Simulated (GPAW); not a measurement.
Planning a run of GPAW 26.7.0 on InHO2 (Pmn2_1). The input:

```python
import json
import numpy as np
from gpaw.mpi import world
from gpaw.response.g0w0 import G0W0

gw = G0W0('full.gpw',
    filename='gw',
    kpts=[0],
    bands=(24, 28),
    ecut=30,
    nbands=34,
    integrate_gamma='WS',
    ppa=True)
gw.calculate()
res = {mode: {k: v for k, v in r.items() if k != 'sigma_eskwn'}
       for mode, r in gw.all_results.items()}

if world.rank == 0:
    with open('result.json', 'w') as f:
        json.dump(res, f, default=lambda x: x.tolist())
```

```sh
mpirun -n 4 gpaw python run.py
```

The stored states that it reads are on a 4×4×4 mesh. Symmetry: Pmn2_1, No. 31, orthorhombic system. The conventional cell has a = 3.270 Å, b = 4.560 Å, c = 5.260 Å, α = 90.00°, β = 90.00°, γ = 90.00°. In has 6 O at 2.14 to 2.22 Å nearest. H has 1 O at 1.08 Å nearest. Nearest to O lie 1 H at 1.08 Å and 3 In at 2.20 to 2.22 Å. Nearest to O lie 1 H at 1.47 Å and 3 In at 2.14 Å. Farther neighbours and most contacts between anions are not listed.

Question: Estimate wall time and host memory on 4 MPI ranks of Arm Neoverse V2, shared host.

It took 25 s; on shared hardware allow 12 s to 49 s. Peak host memory was 1.7 GiB.

The screening grows as filled bands × empty bands × pairs of k points, times the square of the screening basis for the matrix.

[Paths, hosts, dates, memory and timing lines, banners, echoed tables and standing remarks are left out of the program output.]

[Logs are printed without paths, hosts, clocks, repeated set-up lines and the standing remarks that a program may print on its own settings, such as how far it seeks lower states.]

[Runs of the session that timed out or met a known fault of the program may be left out.]

[Hosts, paths, dates, database ids (printed as entryN), source tags and the programs' standing remarks are cut or masked in the printed files.]
